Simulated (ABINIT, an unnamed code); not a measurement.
K2H6Pt (Fm-3m), treated twice.

```cif
data_structure
_symmetry_space_group_name_H-M 'P 1'
_symmetry_Int_Tables_number 1
_cell_length_a 5.7417
_cell_length_b 5.7417
_cell_length_c 5.7417
_cell_angle_alpha 60.000
_cell_angle_beta 60.000
_cell_angle_gamma 60.000
_cell_volume 133.85
loop_
_atom_site_label
_atom_site_type_symbol
_atom_site_fract_x
_atom_site_fract_y
_atom_site_fract_z
_atom_site_occupancy
K1 K 0.75000 0.75000 0.75000 1
K2 K 0.25000 0.25000 0.25000 1
H3 H 0.79786 0.79786 0.20214 1
H4 H 0.20214 0.79786 0.20214 1
H5 H 0.79786 0.20214 0.20214 1
H6 H 0.20214 0.20214 0.79786 1
H7 H 0.79786 0.20214 0.79786 1
H8 H 0.20214 0.79786 0.79786 1
Pt9 Pt 0.00000 0.00000 0.00000 1
```

The cell and positions are those that the Materials Project relaxed with its own functionals (PBE, PBE+U or r2SCAN), kept fixed. Spin-orbit coupling is left out unless a run names it.

The first (ABINIT, G0W0 on LDA, norm-conserving files, 2×2×2 mesh, 109 bands, screening to 114.3 eV, Godby-Needs plasmon pole) moved the gap on the mesh from 3.72 eV to 6.07 eV.

What gap does the second give (ABINIT, G0W0 on LDA, norm-conserving files, 2×2×2 mesh, 109 bands, screening to 114.3 eV, contour deformation)?

5.98 eV, that is −0.09 eV from the first. These two treatments agree here; that need not hold for other pole counts or grids.

The 2×2×2 mesh is coarse for this cell, which bears on the long-range parts of exchange and screening.

The runs have no spin polarisation. For a closed low-spin shell that is the natural state; where a d or f shell is open it is a constraint, and the gap is then not the crystal's own.

Wall times in the study that this comes from, which may hold more runs than are used here (ABINIT, LDA, K2H6Pt, 9 atoms, cutoff 34 Ha), all on 4 MPI ranks of Arm Neoverse V1, shared host:

| run | k-mesh | bands | screening cutoff | frequencies | wall time |
| --- | --- | --- | --- | --- | --- |
| SCF | 4×4×4 | – | – | – | 34 s |
| states at fixed density | 2×2×2 | 260 | – | – | 2.8 min |
| screening | 2×2×2 | 109 | 4.2 Ha | plasmon pole | 19 s |
| G0W0 self-energy | 2×2×2 | 109 | 4.2 Ha | plasmon pole | 14 s |
| screening | 2×2×2 | 109 | 4.2 Ha | – | 25 s |
| G0W0 self-energy | 2×2×2 | 109 | 4.2 Ha | contour deformation | 9.9 s |

Each time is that of one step. Some steps read the files of earlier runs, which need not all be listed here.

[Paths, hosts, dates, memory and timing lines, banners, echoed tables and standing remarks are left out of the program output.]

[Logs are printed without paths, hosts, clocks, repeated set-up lines and the standing remarks that a program may print on its own settings, such as how far it seeks lower states.]

[Runs of the session that timed out or met a known fault of the program may be left out.]

[Hosts, paths, dates, database ids (printed as entryN), source tags and the programs' standing remarks are cut or masked in the printed files.]

[G0W0 gaps are taken among the corrected bands and points alone; a level outside them can change the order at an edge.]

[Where the unnamed code stands beside ABINIT at settings called matched, ABINIT's density can come from a denser mesh and the files from another edition; pairs whose starting gaps differed by over 0.03 eV were left out, so agreement reads better than it is.]
